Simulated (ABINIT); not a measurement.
**BeTe (F-43m): a self-consistent loop beyond G0W0, cycle by cycle**

How far does self-consistency move the gap of BeTe (F-43m)?

Method: PBE and many-body steps on it, plane waves, in ABINIT 10.8.3.

**The experiments to reproduce.**

- Gap 2.8 eV: absolute (indirect, Gamma to X) gap, second literature value; film (quoted from earlier experiment) (quoted in “The band structure of BeTe - a combined experimental and theoretical study”, 1997, arxiv:cond-mat/9712266).

- Gap 2.7 eV: absolute (indirect, Gamma to X) gap; bulk crystal (quoted from earlier experiment) (quoted in “The band structure of BeTe - a combined experimental and theoretical study”, 1997, arxiv:cond-mat/9712266).

This is a report of a sequence of runs, with most program output left out.

### Step 1. The structure

Symmetry: F-43m, No. 216, cubic system. The conventional cell has a = 5.663 Å, b = 5.663 Å, c = 5.663 Å, α = 90.00°, β = 90.00°, γ = 90.00°. Be has 4 Te at 2.45 Å nearest. Te has 4 Be at 2.45 Å nearest. Farther neighbours and most contacts between anions are not listed.

Coordinates:

```cif
data_structure
_symmetry_space_group_name_H-M 'P 1'
_symmetry_Int_Tables_number 1
_cell_length_a 4.0043
_cell_length_b 4.0043
_cell_length_c 4.0043
_cell_angle_alpha 60.000
_cell_angle_beta 60.000
_cell_angle_gamma 60.000
_cell_volume 45.40
loop_
_atom_site_label
_atom_site_type_symbol
_atom_site_fract_x
_atom_site_fract_y
_atom_site_fract_z
_atom_site_occupancy
Be1 Be 0.00000 0.00000 0.00000 1
Te2 Te 0.75000 0.75000 0.75000 1
```

The cell and positions are those that the Materials Project relaxed with its own functionals (PBE, PBE+U or r2SCAN), kept fixed. Spin-orbit coupling is left out unless a step names it.

### Step 2. Empty states on the mesh, 4×4×4 mesh, 91 bands

This step: ABINIT 10.8.3; DFT, PBE, plane waves, norm-conserving pseudopotentials.

The sums over transitions need many empty states on a uniform mesh; this step solves for them.

run.abi

```
acell 3*1.0 Angstrom
rprim 
  -0.000000000000 2.831458787600 2.831458787600
  2.831458787600 0.000000000000 2.831458787600
  2.831458787600 2.831458787600 0.000000000000
ntypat 2
znucl 4 52
natom 2
typat 1 2
xred 
  0.000000000000 0.000000000000 0.000000000000
  0.750000000000 0.750000000000 0.750000000000
pp_dirpath "pseudos"
pseudos "Be.upf, Te.upf"
ecut 38
ngkpt 4 4 4
nshiftk 1
shiftk 0 0 0
kptopt 1
chksymbreak 0
iscf -2
irdden 1
istwfk *1
nband 91
nbdbuf 8
tolwfr 1e-09
nstep 60
prtvol 0
indata_prefix "in"
outdata_prefix "out"
tmpdata_prefix "tmp"
```

On the command line:

```bash
$ OMP_NUM_THREADS=1 mpirun -n 8 abinit run.abi > log
```

It took 9.3 s on 8 MPI ranks of Arm Neoverse V2, shared host; peak memory 0.56 GiB; 73 s of CPU time.

Numbers from this step:

```
gap                                                           : 2.028 eV
k of the valence top                                          : 0, 0, 0
k of the conduction bottom                                    : 0.5, 0.5, 0
least direct gap                                              : 3.657 eV
k points computed                                             : 8
lowest point of the top converged band, above the valence top : 71.0348 eV
```

On this mesh the gap is 2.028 eV.

The density comes from a self-consistent run that is not shown.

### Step 3. Screening, 4×4×4 mesh, 83 bands, screening to 136.1 eV

The RPA dielectric matrix is built and inverted for each q.

This step: RPA screening on PBE, plane waves, norm-conserving pseudopotentials.

run.abi: that of step 2 with these lines changed.

```diff
@@ -20,10 +20,11 @@
 chksymbreak 0
-iscf -2
-irdden 1
 istwfk *1
-nband 91
-nbdbuf 8
-tolwfr 1e-09
-nstep 60
-prtvol 0
+occopt 1
+irdwfk 1
+optdriver 3
+nband 83
+ecuteps 5
+inclvkb 2
+awtr 1
+symchi 1
 indata_prefix "in"
```

Elapsed: 8.9 s, on 8 MPI ranks; peak memory 1.2 GiB.

Numbers from this step:

- ε∞ with local fields, on this mesh, along the program's q direction: 8.971
- the same without local fields: 10.25
- plasma frequency: 24.65 eV
- plane waves in the screening matrix: 169

Local fields lower ε∞ by 12 %. On a Γ-centred mesh this coarse the value itself is usually too large, while a short band sum pulls it down.

### Step 4. G0W0

The self-energy is evaluated for the states that the input lists, and the levels follow from it, in one-shot runs by the linearised quasiparticle equation.

This step: G0W0 on PBE, plane waves, norm-conserving pseudopotentials.

run.abi: that of step 3 with these lines changed.

```diff
@@ -23,8 +23,17 @@
 irdwfk 1
-optdriver 3
+optdriver 4
 nband 83
+gwcalctyp 0
+ecutsigx 38
+symsigma 1
+nkptgw 2
+kptgw 
+  0.0000000000 0.0000000000 0.0000000000
+  0.5000000000 0.5000000000 0.0000000000
+bdgw 
+  8 13
+  9 12
 ecuteps 5
-inclvkb 2
-awtr 1
-symchi 1
+irdscr 1
+ppmodel 1
 indata_prefix "in"
```

It took 3.8 s on 8 MPI ranks; peak memory 1.1 GiB.

This step gave:

- G0W0 gap on the points computed: 3.311 eV
- starting gap on the mesh: 2.028 eV
- k of the valence top: 0, 0, 0
- k of the conduction bottom: 0.5, 0.5, 0
- Z at the valence top: 0.801
- Z at the conduction bottom: 0.814
- least direct G0W0 gap on the computed points: 5.24 eV

The gap on the mesh goes from 2.03 eV to 3.31 eV, a correction of +1.28 eV.

### Step 5. QSGW, cycle 1

This step: QSGW on PBE, plane waves, norm-conserving pseudopotentials.

run.abi: that of step 4 with these lines changed.

```diff
@@ -25,12 +25,24 @@
 nband 83
-gwcalctyp 0
+gwcalctyp 28
 ecutsigx 38
-symsigma 1
-nkptgw 2
+symsigma 0
+nkptgw 8
 kptgw 
   0.0000000000 0.0000000000 0.0000000000
+  0.2500000000 0.0000000000 0.0000000000
+  0.5000000000 0.0000000000 0.0000000000
+  0.2500000000 0.2500000000 0.0000000000
+  0.5000000000 0.2500000000 0.0000000000
+  -0.2500000000 0.2500000000 0.0000000000
   0.5000000000 0.5000000000 0.0000000000
+  -0.2500000000 0.5000000000 0.2500000000
 bdgw 
-  8 13
-  9 12
+  1 20
+  1 20
+  1 20
+  1 20
+  1 20
+  1 20
+  1 20
+  1 20
 ecuteps 5
```

The job ended after 75 s (8 MPI ranks; peak memory 3 GiB).

Numbers from this step:

```yaml
quasiparticle_gap_on_the_mesh: 3.674 eV
gap_of_the_density_functional_on_the_mesh: 2.028 eV
k_of_the_valence_top: 0, 0, 0
k_of_the_conduction_bottom: 0.5, 0.5, 0
z_at_the_valence_top: 1
z_at_the_conduction_bottom: 1
least_direct_quasiparticle_gap_on_the_computed_points: 5.476 eV
```

Against G0W0 in ABINIT (4×4×4 mesh, 83 bands, screening to 136.1 eV, Godby-Needs plasmon pole), the gap moves by +0.363 eV.

### Step 6. Screening, 4×4×4 mesh, 83 bands, screening to 136.1 eV

This step: RPA screening on PBE, plane waves, norm-conserving pseudopotentials.

run.abi

```
acell 3*1.0 Angstrom
rprim 
  -0.000000000000 2.831458787600 2.831458787600
  2.831458787600 0.000000000000 2.831458787600
  2.831458787600 2.831458787600 0.000000000000
ntypat 2
znucl 4 52
natom 2
typat 1 2
xred 
  0.000000000000 0.000000000000 0.000000000000
  0.750000000000 0.750000000000 0.750000000000
pp_dirpath "pseudos"
pseudos "Be.upf, Te.upf"
ecut 38
ngkpt 4 4 4
nshiftk 1
shiftk 0 0 0
kptopt 1
chksymbreak 0
istwfk *1
occopt 1
irdwfk 1
optdriver 3
nband 83
ecuteps 5
inclvkb 2
awtr 1
symchi 1
gwcalctyp 28
mbpt_sciss 1.788 eV
nqptdm 1
qptdm 
  0 0 0
indata_prefix "in"
outdata_prefix "out"
tmpdata_prefix "tmp"
```

The job ended after 3 s (8 MPI ranks; peak memory 0.16 GiB).

This step gave:

```yaml
eps_infinity_with_local_fields_on_this_mesh_along_the_program_s_q_direction: 6.961
the_same_without_local_fields: 7.772
plasma_frequency: 24.65 eV
plane_waves_in_the_screening_matrix: 169
```

This screening uses the functional's bands under a rigid shift, the mean opening of the cycle before.

### Step 7. Screening, 4×4×4 mesh, 83 bands, screening to 136.1 eV

This step: RPA screening on PBE from quasiparticle energies and orbitals, plane waves, norm-conserving pseudopotentials.

run.abi: that of step 6 with these lines changed.

```diff
@@ -29,7 +29,13 @@
 symchi 1
+irdqps 1
 gwcalctyp 28
-mbpt_sciss 1.788 eV
-nqptdm 1
+nqptdm 7
 qptdm 
-  0 0 0
+  0.2500000000 0.0000000000 0.0000000000
+  0.5000000000 0.0000000000 0.0000000000
+  0.2500000000 0.2500000000 0.0000000000
+  0.5000000000 0.2500000000 0.0000000000
+  -0.2500000000 0.2500000000 0.0000000000
+  0.5000000000 0.5000000000 0.0000000000
+  -0.2500000000 0.5000000000 0.2500000000
 indata_prefix "in"
```

mrgscr.stdin

```
2
merged
q0_SCR
out_SCR
1
```

On the command line:

```bash
$ OMP_NUM_THREADS=1 mpirun -n 8 abinit run.abi > log; mrgscr < mrgscr.stdin
```

Wall time 8.1 s (8 MPI ranks); peak memory 1.1 GiB.

Numbers from this step:

| Quantity | Value |
| --- | --- |
| plasma frequency | 24.65 eV |
| plane waves in the screening matrix | 169 |

This screening reads the quasiparticle levels of the cycle before.

### Step 8. QSGW, cycle 2

The corrected levels of the last cycle go back in.

This step: QSGW on PBE, plane waves, norm-conserving pseudopotentials.

run.abi: that of step 7 with these lines changed.

```diff
@@ -23,12 +23,10 @@
 irdwfk 1
-optdriver 3
+optdriver 4
 nband 83
-ecuteps 5
-inclvkb 2
-awtr 1
-symchi 1
-irdqps 1
 gwcalctyp 28
-nqptdm 7
-qptdm 
+ecutsigx 38
+symsigma 0
+nkptgw 8
+kptgw 
+  0.0000000000 0.0000000000 0.0000000000
   0.2500000000 0.0000000000 0.0000000000
@@ -40,2 +38,15 @@
   -0.2500000000 0.5000000000 0.2500000000
+bdgw 
+  1 20
+  1 20
+  1 20
+  1 20
+  1 20
+  1 20
+  1 20
+  1 20
+ecuteps 5
+irdscr 1
+ppmodel 1
+irdqps 1
 indata_prefix "in"
```

On the command line:

```bash
$ OMP_NUM_THREADS=1 mpirun -n 8 abinit run.abi > log
```

The job ended after 76 s (8 MPI ranks; peak memory 3 GiB; 10 min of CPU time).

Numbers from this step:

```
quasiparticle gap on the mesh                         : 3.948 eV
gap of the density functional on the mesh             : 2.028 eV
k of the valence top                                  : 0, 0, 0
k of the conduction bottom                            : 0.5, 0.5, 0
least direct quasiparticle gap on the computed points : 5.723 eV
```

Against the cycle before, the gap moves by +0.274 eV.

### Step 9. Screening, 4×4×4 mesh, 83 bands, screening to 136.1 eV

This step: RPA screening on PBE, plane waves, norm-conserving pseudopotentials.

run.abi

```
acell 3*1.0 Angstrom
rprim 
  -0.000000000000 2.831458787600 2.831458787600
  2.831458787600 0.000000000000 2.831458787600
  2.831458787600 2.831458787600 0.000000000000
ntypat 2
znucl 4 52
natom 2
typat 1 2
xred 
  0.000000000000 0.000000000000 0.000000000000
  0.750000000000 0.750000000000 0.750000000000
pp_dirpath "pseudos"
pseudos "Be.upf, Te.upf"
ecut 38
ngkpt 4 4 4
nshiftk 1
shiftk 0 0 0
kptopt 1
chksymbreak 0
istwfk *1
occopt 1
irdwfk 1
optdriver 3
nband 83
ecuteps 5
inclvkb 2
awtr 1
symchi 1
gwcalctyp 28
mbpt_sciss 2.057 eV
nqptdm 1
qptdm 
  0 0 0
indata_prefix "in"
outdata_prefix "out"
tmpdata_prefix "tmp"
```

It took 2.9 s on 8 MPI ranks; peak memory 0.16 GiB.

Numbers from this step:

| Property | Result |
| --- | --- |
| ε∞ with local fields, on this mesh, along the program's q direction | 6.747 |
| the same without local fields | 7.514 |
| plasma frequency | 24.65 eV |
| plane waves in the screening matrix | 169 |

This screening uses the functional's bands under a rigid shift, the mean opening of the cycle before.

### Step 10. Screening, 4×4×4 mesh, 83 bands, screening to 136.1 eV

This step: RPA screening on PBE from quasiparticle energies and orbitals, plane waves, norm-conserving pseudopotentials.

run.abi: that of step 9 with these lines changed.

```diff
@@ -29,7 +29,13 @@
 symchi 1
+irdqps 1
 gwcalctyp 28
-mbpt_sciss 2.057 eV
-nqptdm 1
+nqptdm 7
 qptdm 
-  0 0 0
+  0.2500000000 0.0000000000 0.0000000000
+  0.5000000000 0.0000000000 0.0000000000
+  0.2500000000 0.2500000000 0.0000000000
+  0.5000000000 0.2500000000 0.0000000000
+  -0.2500000000 0.2500000000 0.0000000000
+  0.5000000000 0.5000000000 0.0000000000
+  -0.2500000000 0.5000000000 0.2500000000
 indata_prefix "in"
```

mrgscr.stdin is that of step 7.

On the command line:

```bash
$ OMP_NUM_THREADS=1 mpirun -n 8 abinit run.abi > log; mrgscr < mrgscr.stdin
```

Run time: 8.3 s. Hardware: 8 MPI ranks; peak memory 1.1 GiB; 65 s of CPU time.

Numbers from this step:

```
plasma frequency                    : 24.65 eV
plane waves in the screening matrix : 169
```

This screening reads the quasiparticle levels of the cycle before.

### Step 11. QSGW, cycle 3

This step: QSGW on PBE, plane waves, norm-conserving pseudopotentials.

run.abi: that of step 10 with these lines changed.

```diff
@@ -23,12 +23,10 @@
 irdwfk 1
-optdriver 3
+optdriver 4
 nband 83
-ecuteps 5
-inclvkb 2
-awtr 1
-symchi 1
-irdqps 1
 gwcalctyp 28
-nqptdm 7
-qptdm 
+ecutsigx 38
+symsigma 0
+nkptgw 8
+kptgw 
+  0.0000000000 0.0000000000 0.0000000000
   0.2500000000 0.0000000000 0.0000000000
@@ -40,2 +38,15 @@
   -0.2500000000 0.5000000000 0.2500000000
+bdgw 
+  1 20
+  1 20
+  1 20
+  1 20
+  1 20
+  1 20
+  1 20
+  1 20
+ecuteps 5
+irdscr 1
+ppmodel 1
+irdqps 1
 indata_prefix "in"
```

On the command line:

```bash
$ OMP_NUM_THREADS=1 mpirun -n 8 abinit run.abi > log
```

Elapsed: 75 s, on 8 MPI ranks; peak memory 3 GiB; 10 min of CPU time.

Numbers from this step:

```
quasiparticle gap on the mesh                         : 3.96 eV
gap of the density functional on the mesh             : 2.028 eV
k of the valence top                                  : 0, 0, 0
k of the conduction bottom                            : 0.5, 0.5, 0
least direct quasiparticle gap on the computed points : 5.775 eV
```

Against the cycle before, the gap moves by +0.012 eV.

### Step 12. The runs together

Times are wall times on 8 MPI ranks of Arm Neoverse V2, shared host, good to a factor of about two. A run's time includes the screening step that it read.

```tsv
run	mesh	bands	screening cutoff (eV)	DFT gap (eV)	gap on the mesh (eV)	direct (eV)	ε∞ used	time
G0W0	4×4×4	83	136.1	2.028	3.311	5.240	8.97	13 s
QSGW, cycle 1	4×4×4	83	136.1	2.028	3.674	5.476	8.97	84 s
QSGW, cycle 2	4×4×4	83	136.1	2.028	3.948	5.723	6.96	87 s
QSGW, cycle 3	4×4×4	83	136.1	2.028	3.960	5.775	6.75	86 s
```

### Step 13. Summary of results

| Property | Result |
| --- | --- |
| G0W0 | 3.311 eV |
| QSGW, cycle 1 | 3.674 eV |
| QSGW, cycle 2 | 3.948 eV |
| QSGW, cycle 3 | 3.960 eV |
| known limits | not at the basis limit; exchange with frozen shells missing; no spin-orbit coupling; coarse k mesh |

Only the bands that the input lists are updated; the others, empty or deep, keep the functional's energies or take a rigid shift. QSGW ends at 3.96 eV, +0.65 eV from G0W0, after 3 cycles that took 4.1 min beside the first screening; the last moved the gap by 0.012 eV. Against experiment, by QSGW, cycle 3: the gap of 3.96 eV lies +1.16 eV from the measured 2.8 eV (indirect, quoted 1997); the gap of 3.96 eV lies +1.26 eV from the measured 2.7 eV (indirect, quoted 1997). These are gaps on the mesh, at modest bands and cutoff. The calculation has static nuclei and no excitons; a measured gap holds zero-point and thermal motion, which mostly lowers it. Bands and cutoff are finite, so the gap is not at the basis limit. The miss can reach some tenths of an eV and take either sign; the mesh is an error of its own. The 4×4×4 mesh is coarse for this cell, which bears on the long-range parts of exchange and screening. The norm-conserving file of at least one element keeps a d shell over frozen s and p shells of the same row. Exchange with those shells is missing from the self-energy, an error of 0.3 to 0.9 eV in cases checked, whose sign depends on which edge lies on those atoms. In the updated screening the q = 0 part is built from Kohn-Sham bands under a rigid shift, the other q from the quasiparticle levels. The many-body steps are scalar-relativistic: spin-orbit coupling is not in them.

[Paths, hosts, dates, memory and timing lines, banners, echoed tables and standing remarks are left out of the program output.]

[Logs are printed without paths, hosts, clocks, repeated set-up lines and the standing remarks that a program may print on its own settings, such as how far it seeks lower states.]

[Runs of the session that timed out or met a known fault of the program may be left out.]

[Hosts, paths, dates, database ids (printed as entryN), source tags and the programs' standing remarks are cut or masked in the printed files.]

[G0W0 gaps are taken among the corrected bands and points alone; a level outside them can change the order at an edge.]

[Where the unnamed code stands beside ABINIT at settings called matched, ABINIT's density can come from a denser mesh and the files from another edition; pairs whose starting gaps differed by over 0.03 eV were left out, so agreement reads better than it is.]
